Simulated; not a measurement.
## Polarisability and absorbance of two-dimensional Nb2CS2 (model structure)

A sheet has no bulk dielectric constant, so the results for Nb2CS2 (model structure) are given per area. The structure is a model built here, which may or may not match a known phase.

Calculated with an electronic-structure code; DFT, PBE, plane-wave PAW, default files, scalar-relativistic, independent-particle optical response without local fields.

## (1) Set-up

The cell holds 5 atoms: 2 Nb, 2 S and 1 C. Cell: a = 3.231 Å, b = 3.231 Å, c = 34.751 Å, α = 90.0°, β = 90.0°, γ = 60.0°. All Ta replaced by Nb in a single layer of Ta2CS2. Vacuum lies along c. The height across the vacuum is the one that the program set for its solve, not the one typed.

## (2) Relaxation

The structure was built or cut out here, so it is relaxed before any spectrum is computed.

This step: DFT, PBE, plane-wave PAW, default files, scalar-relativistic, relaxation.

Contents of input.yaml:

```yaml
crystal:
  lattice:
    - [3.23111965, 0.0, 0.0]
    - [1.61555983, 2.79823171, 0.0]
    - [0.0, 0.0, 21.57181981]
  atoms:
    - { symbol: Nb, position: [0.66666667, 0.66666667, 0.55391891] }
    - { symbol: Nb, position: [0.33333333, 0.33333333, 0.44608109] }
    - { symbol: S, position: [0.66666667, 0.66666667, 0.37308227] }
    - { symbol: S, position: [0.33333333, 0.33333333, 0.62691773] }
    - { symbol: C, position: [0.0, 0.0, 0.5] }
  periodic: [true, true, false]
kpoints:
  mp_grid: { grid: [9, 9, 1] }
scf:
  occupations: { method: fermi_dirac, width: 0.05 }
hamiltonian:
  xc: pbe
  pseudopotentials: { kind: paw }
output:
  forces: true
  stress: true
relax:
  f_tol: 0.02
  max_steps: 50
  cell: {}
```

Command:

```
$ dft run input.yaml --threads 4 --pin off --max-ram 8192MiB --backend cpu --events-out ev --progress --plain --runs-dir out
```

Numbers of over 12 decimals in the logs are rounded to 6 here.

Output:

```text
Warning: crystal.periodic: the lattice vector that does not repeat stood 0.000° off the slab's normal, 21.572 Å along it as the deck builds it. The run solves the slab on a vector along the normal, 34.751 Å long, with every atom where it was (on the deck's vector they left 16.10 Å outside them, and the widest stretch free of ions among them is 1.57 Å). A fractional position that the run reports is one of the run's ce [...]
crystal.periodic: the lattice vector that does not repeat stood 0.000° off the slab's normal, 21.572 Å along it as the deck builds it. The run solves the slab on a vector along the normal, 34.751 Å long, with every atom where it was (on the deck's vector they left 16.10 Å outside them, and the widest stretch free of ions among them is 1.57 Å). A fractional position that the run reports is one of the run's cell, which [...]
Engine: dft, x86_64-unknown-linux-gnu
Pseudopotentials: kind: paw
Pseudopotential: Nb, paw, valence charge 13, recommended cutoff 420 eV (normal), Nb.paw
Pseudopotential: S, paw, valence charge 6, recommended cutoff 420 eV (normal), S.paw
Pseudopotential: C, paw, valence charge 4, recommended cutoff 420 eV (normal), C.paw
Functional definition: PBE
  parameter kappa = 0.804
  parameter beta = 0.066725
  exchange = pbe_x(kappa = kappa, mu = beta*pi^2/3)
  correlation = pbe_c(beta = beta)
Crystal: 5 atoms, lattice volume = 314.202 Å³
Basis set: ecut = 420 eV, 6249 PW (Γ), exchange–correlation on 48×48×480 points (8 copies of the dense FFT grid, shifted against one another)
Bands: 26, of which v1, the nominal top of the filled ones, is band 21 counted from 1 (20 counted from 0)
Symmetry: 12 space group operations
Space group: P-3m1 (ITA 164), of the structure as read, at distance tolerance 6.8e-5 Å
k-points: 12 of 81
Non-local potential: Nb, projectors of the file, l = 0: 3, l = 1: 2, l = 2: 2, l = 3: 1
Non-local potential: S, projectors of the file, l = 0: 2, l = 1: 2, l = 2: 2
Non-local potential: C, projectors of the file, l = 0: 2, l = 1: 2, l = 2: 1
PAW form: soft (Blöchl's): semilocal exchange-correlation on the pseudo side does not see the compensation charge
PAW one-centre angular grid: Nb, 590 points (default); XC on 64 Gauss nodes
PAW one-centre angular grid: S, 110 points (default); XC on 64 Gauss nodes
PAW one-centre angular grid: C, 110 points (default); XC on 64 Gauss nodes
Initial density: superposition of atomic densities (neutral atoms: chi_scale 0, normalization atom), corrected by the library's trained network
Initial wavefunctions: pseudopotential atomic-orbital guess
Functional: x = pbe(κ = 0.804, μ = 0.219515), c = pbe(β = 0.066725)
SCF iter   1: F=—  HF=-11163.965091 eV  |F-HF|=—  |Δ(HF+E_count)|=         —  Δρ=1.62e-3  dr2=1.08e-2  ethr=1.77e-3  ⟨swp⟩=13.3  Hψ=2537  notcnv=0
preconditioner: auto → LDOS  [insulator: Δε(μ)=0.170 eV  Ē_g=7.662 eV  σ=0.050 eV  W_gap=0.51  n_scr=20 (ndim 8)  ℏωp=10.7 eV  f_vac=0.735  D(μ)=2.38/eV (n_scr^D=12)  ε∞_Penn≈2.9  β→1.0]
SCF iter   2: F=—  HF=-11163.969340 eV  |F-HF|=—  |Δ(HF+E_count)|=   4.25e-3  Δρ=5.59e-4  dr2=1.92e-3  ethr=2.58e-5  ⟨swp⟩=4.2  Hψ=1057  notcnv=0  defer=1
SCF iter   3: F=—  HF=-11163.968940 eV  |F-HF|=—  |Δ(HF+E_count)|=   4.00e-4  Δρ=2.08e-4  dr2=2.88e-4  ethr=4.56e-6  ⟨swp⟩=3.6  Hψ=668  notcnv=0  defer=1
SCF iter   4: F=—  HF=-11163.968905 eV  |F-HF|=—  |Δ(HF+E_count)|=   3.50e-5  Δρ=4.91e-5  dr2=1.69e-5  ethr=6.87e-7  ⟨swp⟩=3.8  Hψ=678  notcnv=0  defer=1
SCF iter   5: F=—  HF=-11163.968730 eV  |F-HF|=—  |Δ(HF+E_count)|=   1.75e-4  Δρ=8.54e-6  dr2=4.02e-7  ethr=4.03e-8  ⟨swp⟩=3.4  Hψ=673  notcnv=0  defer=1
SCF iter   6: F=-11163.968730 eV  HF=-11163.968730 eV  |F-HF|=3.45e-8  |Δ(HF+E_count)|=   3.83e-7  Δρ=1.86e-6  dr2=1.42e-8  ethr=2.38e-10  ⟨swp⟩=8.1  Hψ=1817  notcnv=0
SCF 1 converged in 6 iterations: F = -11163.968730 eV  dr2 = 1.42e-8
  greatest PAW one-centre occupation: 0.998 electrons in one spin orbital (limit 2), on the Nb atom at site 1 (counted from 0), in its partial waves of l = 0
relax step   1: F+E_penalty+E_count = -11163.96873011 eV  Δ(F+E_penalty+E_count) = +0.000e0 eV  max|allowed force component| = 1.359e0 eV/Å  Δτ_max = 0.0000 Å  P = +9.779 N/m  Ω = 314.202 Å³  fix = [c, alpha, beta]  reactions: c +0.000 N/m  (6 SCF iters, dr2 threshold 1.00e-7 eV, accepted)
Crystal: 5 atoms, lattice volume = 320.509 Å³
Basis set: ecut = 420 eV, 6405 PW (Γ), exchange–correlation on 48×48×480 points (8 copies of the dense FFT grid, shifted against one another)
Initial density: handed on by an earlier stage of this run
Initial wavefunctions: those handed on with the density
iter 1 solved again at ethr=1.76e-3 eV; its pass at ethr=3.10e-3 eV (dr2=7.40e-1 eV) is discarded
SCF iter   1: F=—  HF=-11164.168049 eV  |F-HF|=—  |Δ(HF+E_count)|=         —  Δρ=8.99e-3  dr2=7.10e-1  ethr=1.76e-3  ⟨swp⟩=2.0  Hψ=2698  notcnv=0
preconditioner: auto → LDOS  [insulator: Δε(μ)=0.177 eV  Ē_g=7.294 eV  σ=0.050 eV  W_gap=0.52  n_scr=20 (ndim 8)  ℏωp=10.6 eV  f_vac=0.725  D(μ)=2.27/eV (n_scr^D=12)  ε∞_Penn≈3.1  β→1.0]
SCF iter   2: F=—  HF=-11164.092961 eV  |F-HF|=—  |Δ(HF+E_count)|=   7.51e-2  Δρ=2.98e-3  dr2=6.38e-2  ethr=1.69e-3  ⟨swp⟩=2.8  Hψ=513  notcnv=0
SCF iter   3: F=—  HF=-11164.083533 eV  |F-HF|=—  |Δ(HF+E_count)|=   9.43e-3  Δρ=1.15e-3  dr2=1.08e-2  ethr=1.52e-4  ⟨swp⟩=3.0  Hψ=632  notcnv=0  defer=1
SCF iter   4: F=—  HF=-11164.081723 eV  |F-HF|=—  |Δ(HF+E_count)|=   1.81e-3  Δρ=2.04e-4  dr2=2.96e-4  ethr=2.57e-5  ⟨swp⟩=3.1  Hψ=599  notcnv=0
SCF iter   5: F=—  HF=-11164.081627 eV  |F-HF|=—  |Δ(HF+E_count)|=   9.67e-5  Δρ=6.09e-5  dr2=3.32e-5  ethr=7.06e-7  ⟨swp⟩=3.2  Hψ=725  notcnv=0
SCF iter   6: F=—  HF=-11164.081624 eV  |F-HF|=—  |Δ(HF+E_count)|=   2.75e-6  Δρ=1.64e-5  dr2=8.83e-7  ethr=7.91e-8  ⟨swp⟩=3.4  Hψ=697  notcnv=0
SCF iter   7: F=-11164.081625 eV  HF=-11164.081625 eV  |F-HF|=1.75e-9  |Δ(HF+E_count)|=   1.37e-6  Δρ=4.81e-6  dr2=9.96e-8  ethr=1.19e-9  ⟨swp⟩=7.8  Hψ=1691  notcnv=0
SCF 2 converged in 7 iterations: F = -11164.081625 eV  dr2 = 9.96e-8
relax step   2: F+E_penalty+E_count = -11164.08162539 eV  Δ(F+E_penalty+E_count) = -1.129e-1 eV  max|allowed force component| = 6.996e-1 eV/Å  Δτ_max = 0.1909 Å  P = -1.327 N/m  Ω = 320.509 Å³  energy of the carried Pulay correction = -7.669e-4 eV  fix = [c, alpha, beta]  reactions: c -0.000 N/m  (7 SCF iters, dr2 threshold 5.00e-7 eV, accepted)
Crystal: 5 atoms, lattice volume = 327.489 Å³
Basis set: ecut = 420 eV, 6525 PW (Γ), exchange–correlation on 48×48×480 points (8 copies of the dense FFT grid, shifted against one another)
iter 1 solved again at ethr=2.12e-4 eV; its pass at ethr=3.10e-3 eV (dr2=8.88e-2 eV) is discarded
SCF iter   1: F=—  HF=-11164.176930 eV  |F-HF|=—  |Δ(HF+E_count)|=         —  Δρ=4.73e-3  dr2=8.84e-2  ethr=2.12e-4  ⟨swp⟩=3.2  Hψ=2768  notcnv=0
preconditioner: auto → LDOS  [metal: Δε(μ)=0.111 eV  Ē_g=7.229 eV  σ=0.050 eV  W_gap=0.49  n_scr=20 (ndim 8)  ℏωp=10.5 eV  f_vac=0.735  D(μ)=2.09/eV (n_scr^D=10)  β→1.0]
SCF iter   2: F=—  HF=-11164.169686 eV  |F-HF|=—  |Δ(HF+E_count)|=   7.24e-3  Δρ=1.87e-3  dr2=2.10e-2  ethr=2.10e-4  ⟨swp⟩=3.8  Hψ=707  notcnv=0
SCF iter   3: F=—  HF=-11164.164547 eV  |F-HF|=—  |Δ(HF+E_count)|=   5.14e-3  Δρ=6.52e-4  dr2=2.73e-3  ethr=5.01e-5  ⟨swp⟩=3.3  Hψ=731  notcnv=0
SCF iter   4: F=—  HF=-11164.163884 eV  |F-HF|=—  |Δ(HF+E_count)|=   6.63e-4  Δρ=1.26e-4  dr2=7.86e-5  ethr=6.50e-6  ⟨swp⟩=4.0  Hψ=802  notcnv=0
SCF iter   5: F=—  HF=-11164.163832 eV  |F-HF|=—  |Δ(HF+E_count)|=   5.18e-5  Δρ=2.88e-5  dr2=7.89e-6  ethr=1.87e-7  ⟨swp⟩=3.3  Hψ=696  notcnv=0
SCF iter   6: F=-11164.163833 eV  HF=-11164.163832 eV  |F-HF|=6.68e-7  |Δ(HF+E_count)|=   2.88e-7  Δρ=7.38e-6  dr2=1.47e-7  ethr=1.19e-9  ⟨swp⟩=6.1  Hψ=2063  notcnv=0
SCF 3 converged in 6 iterations: F = -11164.163833 eV  dr2 = 1.47e-7
relax step   3: F+E_penalty+E_count = -11164.16383281 eV  Δ(F+E_penalty+E_count) = -8.221e-2 eV  max|allowed force component| = 1.142e-1 eV/Å  Δτ_max = 0.1059 Å  P = -1.443 N/m  Ω = 327.489 Å³  energy of the carried Pulay correction = -1.598e-3 eV  fix = [c, alpha, beta]  reactions: c -0.000 N/m  (6 SCF iters, dr2 threshold 5.00e-7 eV, accepted)
[...]
relax step   4: F+E_penalty+E_count = -11164.16874416 eV  Δ(F+E_penalty+E_count) = -4.911e-3 eV  max|allowed force component| = 7.745e-3 eV/Å  Δτ_max = 0.0071 Å  P = -0.180 N/m  Ω = 324.518 Å³  energy of the carried Pulay correction = -1.247e-3 eV  fix = [c, alpha, beta]  reactions: c -0.000 N/m  (5 SCF iters, dr2 threshold 5.00e-7 eV, accepted)
[...]
relax step   5: F+E_penalty+E_count = -11164.16885725 eV  Δ(F+E_penalty+E_count) = -1.131e-4 eV  max|allowed force component| = 6.908e-3 eV/Å  Δτ_max = 0.0009 Å  P = -0.003 N/m  Ω = 324.117 Å³  energy of the carried Pulay correction = -1.199e-3 eV  fix = [c, alpha, beta]  reactions: c -0.000 N/m  (5 SCF iters, dr2 threshold 3.37e-8 eV, accepted)
Initial wavefunctions: pseudopotential atomic-orbital guess (no wavefunctions were taken with the density)
iter 1 solved again at ethr=4.18e-8 eV; its pass at ethr=3.10e-3 eV (dr2=1.76e-5 eV) is discarded
SCF iter   1: F=—  HF=-11164.170148 eV  |F-HF|=—  |Δ(HF+E_count)|=         —  Δρ=4.25e-5  dr2=1.04e-6  ethr=4.18e-8  ⟨swp⟩=7.6  Hψ=4262  notcnv=0
preconditioner: auto → LDOS  [metal: Δε(μ)=0.093 eV  Ē_g=7.313 eV  σ=0.050 eV  W_gap=0.43  n_scr=20 (ndim 8)  ℏωp=10.5 eV  f_vac=0.732  D(μ)=2.20/eV (n_scr^D=12)  β→1.0]
SCF iter   2: F=—  HF=-11164.170206 eV  |F-HF|=—  |Δ(HF+E_count)|=   5.77e-5  Δρ=7.16e-6  dr2=1.48e-7  ethr=2.47e-9  ⟨swp⟩=4.0  Hψ=813  notcnv=0
SCF iter   3: F=—  HF=-11164.170206 eV  |F-HF|=—  |Δ(HF+E_count)|=   1.45e-7  Δρ=1.44e-6  dr2=7.87e-9  ethr=3.53e-10  ⟨swp⟩=3.3  Hψ=620  notcnv=0
SCF iter   4: F=—  HF=-11164.170206 eV  |F-HF|=—  |Δ(HF+E_count)|=   2.09e-7  Δρ=2.46e-7  dr2=1.68e-10  ethr=1.87e-11  ⟨swp⟩=3.3  Hψ=715  notcnv=0
SCF iter   5: F=—  HF=-11164.170206 eV  |F-HF|=—  |Δ(HF+E_count)|=   1.36e-8  Δρ=6.63e-8  dr2=2.19e-11  ethr=1.00e-12  ⟨swp⟩=12.2  Hψ=2628  notcnv=0
SCF iter   6: F=-11164.170206 eV  HF=-11164.170206 eV  |F-HF|=7.49e-10  |Δ(HF+E_count)|=  1.04e-10  Δρ=1.64e-8  dr2=9.13e-13  ethr=1.00e-12  ⟨swp⟩=9.8  Hψ=1978  notcnv=0
SCF 6 converged in 6 iterations: F = -11164.170206 eV  dr2 = 9.13e-13
relax step   6: F+E_penalty+E_count = -11164.17020588 eV  Δ(F+E_penalty+E_count) = -1.349e-3 eV  max|allowed force component| = 7.021e-3 eV/Å  Δτ_max = 0.0000 Å  P = +0.013 N/m  Ω = 324.117 Å³  fix = [c, alpha, beta]  reactions: c +0.000 N/m  stress off target by 1.33e-2 N/m on what of the cell is left free  SCF on the basis re-selected at this cell (its energy is not comparable with the rows above)  (6 SCF iters)
basis re-selected at this cell: Δ(F+E_penalty+E_count) = -1.349e-3 eV, ΔP = +0.016 N/m vs the last step (what re-selecting the basis moved, of the pressure what is left beyond the Pulay correction that the steps carried, after the strain that the cell walked since its last selection, with what the two solves' SCF thresholds leave and, on support functions, any second-order correction that the steps lacked; it is no m [...]
SCF converged after 6 iterations
Free energy (F): -11164.170206 eV
Harris-Foulkes:  -11164.170206 eV  (|F-HF|=7.49e-10)
Internal energy: -11164.152526 eV  (E = F + TS)
E sigma→0 (E₀):  -11164.161366 eV
Entropy (-TS):   -0.017680 eV (-3.536 meV/atom)
Fermi energy:    -5.696939 eV
--- Per-component energies (eV) ---
  E_band       = -978.023257
  E_kinetic    = 1090.150925
  E_local      = -114130.837559  (includes V_loc(G=0)·N_el)
  E_nonlocal   = 318.701162
  E_hartree    = 56317.481107
  E_xc         = -594.809546
  E_vxc        = -662.279358  (∫ρ·V_xc dr)
  E_paw        = -7444.465074  (= ΣΔE_a)
  E_vpaw       = -228.720780  (= ΣTr[D̂ρ^β])
  E_aug_tail   = 0.000026  (compensation charges beyond the density's cutoff)
  E_ewald      = 53279.626433
  E_smearing   = -0.017680  (= −TS)
  E_closure    = -0.000000  (closes the sum)
  Σ components = -11164.170206   (vs F -11164.170206, Δ=0.00e0)
--- Forces (eV/Å), atoms counted from 1 ---
  atom   1  Nb     0.00000000     0.00000000    -0.00702141
  atom   2  Nb    -0.00000000    -0.00000000     0.00702141
  atom   3  S     -0.00000000     0.00000000    -0.00387990
  atom   4  S      0.00000000    -0.00000000     0.00387990
  atom   5  C      0.00000000     0.00000000     0.00000000
  max |Σ_I F_I| component: 1.39e-17 eV/Å
--- 2D stress c σ (N/m, compression-positive) ---
        0.013265       0.000000      -0.000000
        0.000000       0.013265       0.000000
       -0.000000       0.000000       0.000000
  P = ½ c Tr σ = 0.0133 N/m
--- Relaxed structure (5 steps of the walk, 5 accepted, 1 SCFs on fresh bases) ---
  F+E_penalty+E_count = -11164.17020588 eV   max|allowed force component| = 7.021e-3 eV/Å   (the final SCF, on the basis selected at the relaxed cell)
  cell:  # Å, volume = 324.1168 Å³
    - [3.281704, -2.9319444165520063e-9, 0]
    - [1.640852, 2.842039, 0]
    - [0, 0, 34.751386]
  atoms:
    - { symbol: Nb, position: [0.666667, 0.666667, 0.344622] }
    - { symbol: Nb, position: [0.333333, 0.333333, 0.276125] }
    - { symbol: S, position: [0.666667, 0.666667, 0.228911] }
    - { symbol: S, position: [0.333333, 0.333333, 0.391836] }
    - { symbol: C, position: [0, 0, 0.310374] }
```

The job ended after 7.9 s (4 threads of Intel Xeon Platinum 8559C (Emerald Rapids), shared host; peak memory 0.74 GiB).

With the open boundary the program solves in a cell lengthened to 34.8 Å along the normal; volumes below are of that cell.

Relaxation path:

| step | energy less that of the first step (eV) | largest force component (eV/Å) | volume (Å³) |
| --- | --- | --- | --- |
| 1 | 0.0000 | 1.3586 | 314.20 |
| 2 | -0.1129 | 0.6996 | 320.51 |
| 3 | -0.1951 | 0.1142 | 327.49 |
| 4 | -0.2000 | 0.0077 | 324.52 |
| 5 | -0.2001 | 0.0069 | 324.12 |
| 6* | -0.2015 | 0.0070 | 324.12 |

Relaxation steps marked * repeat the geometry before them on a plane-wave basis chosen anew for their cell, so energy and pressure can jump there.

The run keeps the 12 symmetry operations that it works with, so distortions that break them were not tested.

| cell as run | before | after | change |
| --- | --- | --- | --- |
| a (Å) | 3.231 | 3.282 | +1.6 % |
| b (Å) | 3.231 | 3.282 | +1.6 % |

The atoms that moved most (Å, along periodic axes as changes of fractional coordinates times the final cell, across vacuum about the mean position):

| atom | dx | dy | dz | length |
| --- | --- | --- | --- | --- |
| S4 | 0.000 | 0.000 | 0.093 | 0.093 |
| S3 | 0.000 | 0.000 | -0.093 | 0.093 |
| Nb1 | 0.000 | 0.000 | 0.027 | 0.027 |
| Nb2 | 0.000 | 0.000 | -0.027 | 0.027 |

The relaxation ends with a largest force component of 0.0070 eV/Å.

## (3) Ground state and bands

The self-consistent density comes first; it also tells whether there is a gap, which decides the occupations and the need for a Drude term.

This step: DFT, PBE, plane-wave PAW, default files, scalar-relativistic, ground state.

The cell differs from the one that the last finished run ended in (c 34.751 → 20.660 Å).

Contents of input.yaml:

```yaml
crystal:
  lattice:
    - [3.2817038494, -2.9e-09, 0.0]
    - [1.6408519272, 2.8420388998, 0.0]
    - [0.0, 0.0, 20.66]
  atoms:
    - { symbol: Nb, position: [0.6666666667, 0.6666666667, 0.55760784] }
    - { symbol: Nb, position: [0.3333333333, 0.3333333333, 0.44239216] }
    - { symbol: S, position: [0.6666666667, 0.6666666667, 0.3629756697] }
    - { symbol: S, position: [0.3333333333, 0.3333333333, 0.6370243303] }
    - { symbol: C, position: [0.0, 0.0, 0.5] }
kpoints:
  mp_grid: { grid: [9, 9, 1] }
  band_path:
    path:
      - [0.0, 0.0, 0.0]
      - [0.0, -0.5, 0.0]
      - [0.33333333, -0.33333333, 0.0]
      - [0.0, 0.0, 0.0]
    npoints: 20
scf:
  occupations: { method: fermi_dirac, width: 0.05 }
  n_extra_bands: 9
hamiltonian:
  xc: pbe
  pseudopotentials: { kind: paw }
output:
  forces: true
  stress: true
  populations: true
  write_bands: true
```

Output:

```text
[...]
Crystal: 5 atoms, lattice volume = 192.690 Å³
Basis set: ecut = 420 eV, 3837 PW (Γ), exchange–correlation on 48×48×288 points (8 copies of the dense FFT grid, shifted against one another)
Bands: 30, of which v1, the nominal top of the filled ones, is band 21 counted from 1 (20 counted from 0)
Symmetry: 12 space group operations
[...]
k-points: 12 of 81
[...]
SCF iter   1: F=—  HF=-11164.168608 eV  |F-HF|=—  |Δ(HF+E_count)|=         —  Δρ=1.97e-3  dr2=1.12e-2  ethr=1.77e-3  ⟨swp⟩=8.9  Hψ=2127  notcnv=0  defer=5
[...]
SCF iter   6: F=-11164.170199 eV  HF=-11164.170199 eV  |F-HF|=3.32e-8  |Δ(HF+E_count)|=   3.75e-7  Δρ=1.98e-6  dr2=5.09e-9  ethr=2.38e-10  ⟨swp⟩=13.5  Hψ=1955  notcnv=0
SCF 1 converged in 6 iterations: F = -11164.170199 eV  dr2 = 5.09e-9
[...]
NSCF: frozen V_eff on 61 k-points
SCF converged after 6 iterations
Free energy (F): -11164.170199 eV
[...]
Internal energy: -11164.152519 eV  (E = F + TS)
E sigma→0 (E₀):  -11164.161359 eV
Entropy (-TS):   -0.017680 eV (-3.536 meV/atom)
Fermi energy:    1.719482 eV
[...]
--- Forces (eV/Å), atoms counted from 1 ---
  atom   1  Nb    -0.00000000     0.00000000    -0.00702479
  atom   2  Nb     0.00000000     0.00000000     0.00702479
  atom   3  S     -0.00000000    -0.00000000    -0.00387736
  atom   4  S      0.00000000     0.00000000     0.00387736
  atom   5  C     -0.00000000    -0.00000000     0.00000000
  max |Σ_I F_I| component: 1.16e-18 eV/Å
--- Stress (GPa, compression-positive) ---
        0.006410       0.000000       0.000000
        0.000000       0.006410      -0.000000
        0.000000      -0.000000       0.004201
  P = ⅓ Tr σ = 0.0057 GPa (0.057 kbar)
--- Band table (eV; the first three rows and the last of 12) ---
  k-point 0: bands = [... 17 lower, -0.1091, 1.0226, 1.0226, 1.6370, 1.7630, 1.7630, 3.2321, 3.2321, ... 5 higher]
  k-point 1: bands = [... 17 lower, -0.0049, 0.3715, 0.5349, 1.1883, 2.1005, 2.2947, 3.2702, 3.5320, ... 5 higher]
  k-point 2: bands = [... 17 lower, -0.3827, 0.0340, 0.3436, 0.4969, 2.3740, 2.7556, 3.4471, 4.0968, ... 5 higher]
  k-point 11: bands = [... 17 lower, -1.5558, -1.3893, -1.3893, 2.5637, 2.6604, 2.6604, 4.3120, 4.3120, ... 5 higher]
--- Löwdin populations: 5 sites ---
  site symbol       q [e]
     0     Nb     12.4402
     1     Nb     12.4402
     2      S      6.1223
     3      S      6.1223
     4      C      4.6588
  spilling = 0.005146 (of n_electrons = 42.000000)
```

Elapsed: 1.9 s, on 4 threads; peak memory 0.61 GiB.

In the SCF lines HF is the Harris–Foulkes energy and dr2 the Hartree energy of the density residual, in eV; the loop may stop once dr2 is under the threshold and the program's other checks hold. Hψ counts applications of the Hamiltonian.

Read-outs, printed or worked out from the files:

| Property | Result |
| --- | --- |
| free energy | -11164.1702 eV |
| Fermi energy | 1.719 eV |
| electrons | 42 |
| symmetry operations | 12 |
| gap on the path | 0 eV |

There are states at the Fermi level within the smearing, so the occupations stay smeared and the carriers get a Drude term. The cell is left with forces up to 0.01 eV/Å after its relaxation.

The electronic bands at the labelled points (eV, zero at the Fermi level; # counts the bands kept):

| point | #8 | #9 | #10 | #11 | #12 | #13 | #14 | #15 |
| --- | --- | --- | --- | --- | --- | --- | --- | --- |
| Γ | -1.83 | -0.70 | -0.70 | -0.08 | 0.04 | 0.04 | 1.51 | 1.51 |
| halfway | -2.15 | -1.77 | -1.38 | -1.37 | 0.77 | 1.16 | 1.75 | 2.45 |
| M | -2.21 | -2.14 | -1.93 | -1.17 | 1.55 | 1.98 | 2.61 | 2.78 |
| halfway | -2.95 | -2.68 | -2.38 | -0.53 | 1.60 | 1.88 | 2.19 | 2.91 |
| K | -3.27 | -3.11 | -3.11 | 0.84 | 0.94 | 0.94 | 2.59 | 2.59 |
| halfway | -2.67 | -2.01 | -1.96 | -0.30 | -0.14 | 1.82 | 2.15 | 2.51 |
| Γ | -1.83 | -0.70 | -0.70 | -0.08 | 0.04 | 0.04 | 1.51 | 1.51 |

(Continued in part 2 of 2.)

[Logs are printed without paths, hosts, clocks, repeated set-up lines and the standing remarks that a program may print on its own settings, such as how far it seeks lower states.]

[Hosts, paths, dates, database ids (printed as entryN), source tags and the programs' standing remarks are cut or masked in the printed files.]
